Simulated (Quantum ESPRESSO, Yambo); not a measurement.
# Excitons of InP (F-43m): kernels and approximations, part 3 of 4

Wanted: excitons and ε₂ of InP (F-43m), with cost.

Quantum ESPRESSO 7.5 and Yambo 5.3.0; PBE and many-body steps on it, plane waves. Known limits of the many-body steps: not at the basis limit; mesh may overstate the screening; no spin-orbit coupling; coarse k mesh; bindings not settled in the k mesh.

So far. Step 8 (Beyond Tamm-Dancoff): The lowest state lies at 1.358 eV, 0.049 eV under the direct gap. Step 9 (Finite momentum (q 2)): The lowest state lies at 1.916 eV.

The database entry behind the starting cell differs from later determinations by our own check (0.1 to 0.3 % short, probably kX units), so it need not match the best structure at ambient conditions.

## 10. Finite momentum (q 3)

Level of this step: Bethe-Salpeter equation on PBE with a scissors shift, plane waves, norm-conserving pseudopotentials (Yambo).

The input, bse8.in:

```
optics
bss
bse
em1s
dipoles
rim_cut
RandQpts= 1000000
RandGvec= 1 RL
Chimod= "HARTREE"
BSKmod= "SEX"
BSEmod= "resonant"
BSSmod= "d"
BSENGexx= 30 Ry
BSENGBlk= 6 Ry
% BSEQptR
 3 | 3 |
%
% BSEBands
 11 | 18 |
%
% BEnRange
 0 | 4 | eV
%
% BDmRange
 0.1 | 0.1 | eV
%
BEnSteps= 81
% BLongDir
 1 | 0 | 0 |
%
% BndsRnXs
 1 | 110 |
%
NGsBlkXs= 6 Ry
% LongDrXs
 1 | 1 | 1 |
%
% KfnQP_E
 0.699 | 1.0 | 1.0 |
%
WRbsWF
```

Command:

```bash
> OMP_NUM_THREADS=1 mpirun -n 8 yambo -F bse8.in -J bse8,bse3_W -C bse8 > bse8.log
```

The log of the run:

```text
 Yambo, version 5.3.0

 [02] CORE Variables Setup
 =========================

  [... cell, symmetries and grids as in the set-up ...]

  [02.05] Energies & Occupations
  ==============================

  [X] === General ===
  [X] Electronic Temperature                        :  0.000000  0.000000 [eV K]
  [X] Bosonic    Temperature                        :  0.000000  0.000000 [eV K]
  [X] Finite Temperature mode                       : no
  [X] El. density                                   :  0.51656E+24 [cm-3]
[...]
=========================================

  [WARNING] [r,Vnl^pseudo] included in position and velocity dipoles.

  [WARNING] In case H contains other non local terms, these are neglected

 [07] Static Dielectric Matrix
 =============================

    [08.01.05.02] Main kernel loop
    ==============================

    [08.01.05.03] Wave-Function Phases
    ==================================

    [BSE] WF phases found       :  52.79948 [o/o]

   [08.01.06] BSE solver(s) @q3
   ============================

   [SLK-Digonalization]  Pools        :  2
   [SLK-Digonalization]  BLACS grid   :  2  2

   [08.01.07] Diago Solver @q3
   ===========================

 [11] Game Over & Game summary
```

This step gave:

```
transitions in the window                                      : 960
lowest state                                                   : 2.136 eV
first strong exciton (over a fiftieth of the strongest listed) : 2.167 eV
```

The lowest state lies at 2.136 eV.

Longitudinal response along q; broadening 0.1 eV; transition window only; momentum transfer q number 3. Limits: finite bands, cutoff and mesh; mesh may overstate the screening; no spin-orbit coupling; coarse k mesh; exciton not shown settled in the k mesh. The ε₂ by photon energy; read off at these points:

```
photon energy (eV)      BSE  no electron-hole interaction
              0.00  0.00940                       0.00929
              0.15  0.00981                       0.00969
              0.30   0.0103                        0.0101
              0.40   0.0106                        0.0104
              0.55   0.0111                        0.0109
              0.70   0.0117                        0.0115
              0.85   0.0123                        0.0121
              0.95   0.0128                        0.0125
              1.10   0.0135                        0.0133
              1.25   0.0145                        0.0142
              1.40   0.0156                        0.0154
              1.50   0.0165                        0.0163
              1.65   0.0184                        0.0183
              1.80   0.0218                        0.0220
              1.95   0.0303                        0.0310
              2.05   0.0484                        0.0490
              2.15   0.0877                        0.0994
              2.20   0.0836                         0.117
              2.35   0.0384                        0.0500
              2.50   0.0302                        0.0320
              2.60   0.0297                        0.0294
              2.75   0.0316                        0.0294
              2.90   0.0357                        0.0316
              3.05   0.0438                        0.0361
              3.15   0.0547                        0.0413
              3.30    0.105                        0.0602
              3.40    0.167                        0.0928
              3.45    0.148                         0.101
              3.60    0.129                         0.107
              3.70    0.213                         0.178
              3.85    0.350                         0.372
              3.90    0.359                         0.380
              4.00    0.228                         0.270
```

The program warns that the window of bands cuts a degenerate level, which breaks the symmetry of states and spectrum.

## 11. RPA with local fields (no direct term)

The input, bse9.in:

```
optics
bss
bse
em1s
dipoles
rim_cut
RandQpts= 1000000
RandGvec= 1 RL
Chimod= "HARTREE"
BSKmod= "HARTREE"
BSEmod= "resonant"
BSSmod= "h"
BSENGexx= 30 Ry
BSENGBlk= 6 Ry
% BSEQptR
 1 | 1 |
%
% BSEBands
 11 | 20 |
%
% BEnRange
 0 | 6 | eV
%
% BDmRange
 0.1 | 0.1 | eV
%
BEnSteps= 121
% BLongDir
 1 | 0 | 0 |
%
% BndsRnXs
 1 | 110 |
%
NGsBlkXs= 6 Ry
% LongDrXs
 1 | 1 | 1 |
%
% KfnQP_E
 0.699 | 1.0 | 1.0 |
%
BSHayTrs= -0.02
```

Command:

```bash
> OMP_NUM_THREADS=1 mpirun -n 8 yambo -F bse9.in -J bse9,bse3_W -C bse9 > bse9.log
```

The log of the run:

```text
 Yambo, version 5.3.0

 [02] CORE Variables Setup
 =========================

  [... cell, symmetries and grids as in the set-up ...]

  [02.05] Energies & Occupations
  ==============================

  [X] === General ===
  [X] Electronic Temperature                        :  0.000000  0.000000 [eV K]
  [X] Bosonic    Temperature                        :  0.000000  0.000000 [eV K]
  [X] Finite Temperature mode                       : no
  [X] El. density                                   :  0.51656E+24 [cm-3]
[...]
=============================================

   [BSE] Exchange components :   965

   [08.01.06] Main kernel loop
   ===========================

  [08.02] BSE solver(s) @q1
  =========================

  [08.03] Haydock Solver in the optics basis @q1 using the hermitian scheme
  =========================================================================

  Accuracy (requested)      : -0.020000 [o/o]

  [WARNING] [EPS_extend] Possible inaccuracy in the EPS prolungation

  [WARNING] [EPS_extend] Possible inaccuracy in the EPS prolungation

  [WARNING] [EPS_extend] Possible inaccuracy in the EPS prolungation
  Iterations                :   35

 [11] Game Over & Game summary
```

Numbers from this step:

| Item | Value |
| --- | --- |
| transitions in the window | 1344 |
| direct gap of the transition levels | 1.407 eV |

The program warns that the window of bands cuts a degenerate level, which breaks the symmetry of states and spectrum.

## 12. Kernel block larger than the screening

The input, bse10.in:

```
optics
bss
bse
em1s
dipoles
rim_cut
RandQpts= 1000000
RandGvec= 1 RL
Chimod= "HARTREE"
BSKmod= "SEX"
BSEmod= "resonant"
BSSmod= "d"
BSENGexx= 30 Ry
BSENGBlk= 30 Ry
% BSEQptR
 1 | 1 |
%
% BSEBands
 11 | 18 |
%
% BEnRange
 0 | 4 | eV
%
% BDmRange
 0.1 | 0.1 | eV
%
BEnSteps= 81
% BLongDir
 1 | 0 | 0 |
%
% BndsRnXs
 1 | 110 |
%
NGsBlkXs= 6 Ry
% LongDrXs
 1 | 1 | 1 |
%
% KfnQP_E
 0.699 | 1.0 | 1.0 |
%
WRbsWF
```

Command:

```bash
> OMP_NUM_THREADS=1 mpirun -n 8 yambo -F bse10.in -J bse10,bse3_W -C bse10 > bse10.log
```

The log of the run:

```text
 Yambo, version 5.3.0

 [02] CORE Variables Setup
 =========================

  [... cell, symmetries and grids as in the set-up ...]

  [02.05] Energies & Occupations
  ==============================

  [X] === General ===
  [X] Electronic Temperature                        :  0.000000  0.000000 [eV K]
  [X] Bosonic    Temperature                        :  0.000000  0.000000 [eV K]
  [X] Finite Temperature mode                       : no
  [X] El. density                                   :  0.51656E+24 [cm-3]
  [X] Fermi Level                                   :  8.315509 [eV]

  [X] === Gaps and Widths ===
  [X] Conduction Band Min                           :  0.707977 [eV]
  [X] Valence Band Max                              :  0.000000 [eV]
  [X] Filled Bands                                  :  13
  [X] Empty Bands                                   :   14  222
  [X] Direct Gap                                    :  0.707977 [eV]
  [X] Direct Gap localized at k                     :  1
  [X] Indirect Gap                                  :  0.707977 [eV]
  [X] Indirect Gap between kpts                     :  1  1
  [X] Last valence band width                       :  2.910393 [eV]
  [X] 1st conduction band width                     :  3.584950 [eV]

 [03] Transferred momenta grid and indexing
 ==========================================

 IBZ Q-points                                      :   8
 BZ  Q-points                                      :   64

 K/Q-points units:
 rlu = crystal or reduced units; cc = cartesian coordinates; iku = interal k-units

 Q [1]          [rlu]:  0.000000  0.000000  0.000000
 Q [2]          [rlu]:  0.54193E-16  0.26437E-16  0.25000
 Q [3]          [rlu]: -0.10839E-15 -0.52875E-16 -0.50000
[...]
4.78773   9.29068  10.11211  10.11211  11.92691  11.92691  11.92691  14.62223
[...]
Eqp @ K [2]
[...]
Eqp @ K [3]
[...]
Eqp @ K [4]
[...]
Eqp @ K [5]
[...]
[... 2 further k-points ...]
  Eqp @ K [8]
[...]
6.90921  10.88438  11.95898  12.75516  12.76963  15.19483  17.42994  18.08072
   18.18330  18.30738  19.23270  19.71548  22.66151  24.63659  24.69563  25.14609

 [06] Dipoles
 ============

  [06.01] Setup: observables and procedures
  =========================================

  [WARNING] [r,Vnl^pseudo] included in position and velocity dipoles.

  [WARNING] In case H contains other non local terms, these are neglected

 [07] Static Dielectric Matrix
 =============================

 [08] Bethe Salpeter Equation driver
 ===================================

  [08.01] Bethe Salpeter Equation @q1
  ===================================

   [08.01.01] Transition pre-analysis @q1
   ======================================

   [08.01.02] Transition Groups build-up @q1
   =========================================

   [BSK] Transition groups (total):   32
   [BSK] Size (resonant):   960
   [BSK]         (total):   960
   [BSK] N. of matrices :  1

   [08.01.03] Loading Dipoles @q1
   ==============================

   [RD./bse3_W//ndb.dipoles]-------------------------------------------------------
    Brillouin Zone Q/K grids (IBZ/BZ)                :    8   64    8   64
    RL vectors                                       :   5029 [WF]
    Electronic Temperature                           :  0.000000 [K]
    Bosonic    Temperature                           :  0.000000 [K]
    DIP band range                                   :    1  110
    DIP band range limits                            :  13  14
    DIP e/h energy range                             : -1.000000 -1.000000 [eV]
    RL vectors in the sum                            :   5029

[ERROR] STOP signal received while in[08.01.05.01] Screened interaction header I/O
[ERROR] Using screening with less G than Weh interaction
```

The run stopped with an error.

The program's words: [ERROR] STOP signal received while in[08.01.05.01] Screened interaction header I/O [ERROR] Using screening with less G than Weh interaction

The fault put into this input: kernel block larger than the screening.

## 13. Empty states on the mesh, 6×6×6 mesh, 66 bands

This step: Quantum ESPRESSO 7.5; DFT, PBE, plane waves, norm-conserving pseudopotentials.

The input, pw.in:

```
&control
  calculation = 'nscf'
  prefix = 'x'
  outdir = 'o'
  pseudo_dir = 'pseudo'
/
&system
  ibrav = 0
  nat = 2
  ntyp = 2
  ecutwfc = 80.0
  nbnd = 66
  force_symmorphic = .true.
/
&electrons
  conv_thr = 1e-9
  electron_maxstep = 80
  diago_full_acc = .true.
  diago_thr_init = 5e-6
/
ATOMIC_SPECIES
  In 114.82 In.upf
  P 30.974 P.upf
CELL_PARAMETERS angstrom
  -0.0000000000 2.9305000000 2.9305000000
  2.9305000000 -0.0000000000 2.9305000000
  2.9305000000 2.9305000000 -0.0000000000
ATOMIC_POSITIONS crystal
  In 0.0000000000 0.0000000000 0.0000000000
  P 0.2500000000 0.2500000000 0.2500000000
K_POINTS automatic
  6 6 6 0 0 0
```

Command:

```bash
> OMP_NUM_THREADS=1 mpirun -n 8 pw.x -nk 4 -in pw.in > pw.out
```

The log of the run:

```text
[banner, memory and clock lines left out]
Program PWSCF v.7.5 starts

     Atomic positions and unit cell read from directory:
     o/x.save/

     Message from routine setup:
     using ibrav=0 with symmetry is DISCOURAGED, use correct ibrav instead

     bravais-lattice index     =            0
     lattice parameter (alat)  =       7.8317  a.u.
     unit-cell volume          =     339.6658 (a.u.)^3
     number of atoms/cell      =            2
     number of atomic types    =            2
     number of electrons       =        26.00
[...]
55.7022  55.7022

          k = 0.1179 0.1179-0.1179 (  4095 PWs)   bands (ev):

[...]
58.8939  58.8939

          k = 0.2357 0.2357-0.2357 (  4128 PWs)   bands (ev):

[...]
47.8770  48.3851  48.3851  50.0934  51.7878  51.7878  53.1251  53.1251
    53.1436  55.1241  55.9881  55.9881  57.2992  58.5519  58.5519  59.5239
    59.7944  59.7944

          k =-0.3536-0.3536 0.3536 (  4092 PWs)   bands (ev):

     [... further k-points ...]

     highest occupied, lowest unoccupied level (ev):     8.3155    9.0235

     XML data file, pseudopotentials, collected wavefunctions
```

It took 4.8 s on 8 MPI ranks; peak memory 0.4 GiB.

This step gave:

| Quantity | Value |
| --- | --- |
| gap | 0.7080 eV |
| k of the valence top | 0, 0, 0 |
| k of the conduction bottom | 0, 0, 0 |
| least direct gap | 0.7080 eV |
| k points computed | 16 |
| lowest point of the top converged band, above the valence top | 47.39 eV |

On this mesh the gap is 0.708 eV.

## 14. Conversion and set-up

This step: Yambo 5.3.0; conversion and set-up on PBE, plane waves, norm-conserving pseudopotentials.

Command:

```bash
> (cd o/x.save; p2y > p2y.log; mv SAVE ../..); yambo > setup.log
```

The log of the run:

```text
 Yambo, version 5.3.0

 [02] CORE Variables Setup
 =========================

  [02.01] Unit cells
  ==================

  Cell kind             :  FCC
  Atoms in the cell     :  In  P
  number of In atoms    :  1
  number of P  atoms    :  1

  List of atomic masses
  Mass of In    :  114.8200
  Mass of P     :  30.97400

  List of atomic coordinates    : [cc]
  In1       :  0.000000  0.000000  0.000000  order 1
  P1       :  2.768921  2.768921  2.768921  order 2

  Alat factors          :  5.537842  5.537842  5.537842 [a.u.]
  Direct lattice volume :  339.6658 [a.u.]
[...]
Q [ 1]         [rlu]:  0.000000  0.000000  0.000000
 Q [ 2]         [rlu]: -0.14276E-17 -0.14276E-17  0.16667
 Q [ 3]         [rlu]: -0.28552E-17 -0.28552E-17  0.33333
[...]
Q [ 8]         [rlu]: -0.10534E-16  0.16667     -0.33333
 Q [ 9]         [rlu]:  0.28552E-17  0.16667     -0.16667
 Q [10]         [rlu]:  0.11650E-18  0.33333      0.33333
     [... 4 further rows ...]
 Q [15]         [rlu]:  0.166667  0.333333 -0.333333
 Q [16]         [rlu]:  0.166667 -0.500000 -0.333333

  [03.01] X indexes
  =================

   [03.01.01] Sigma indexes
   ========================

 [06] Game Over & Game summary
```

(Part 3 of 4 ends here.)

[Paths, hosts, dates, memory and timing lines, banners, echoed tables and standing remarks are left out of the program output.]

[Logs are printed without paths, hosts, clocks, repeated set-up lines and the standing remarks that a program may print on its own settings, such as how far it seeks lower states.]

[Runs of the session that timed out or met a known fault of the program may be left out.]

[Hosts, paths, dates, database ids (printed as entryN), source tags and the programs' standing remarks are cut or masked in the printed files.]
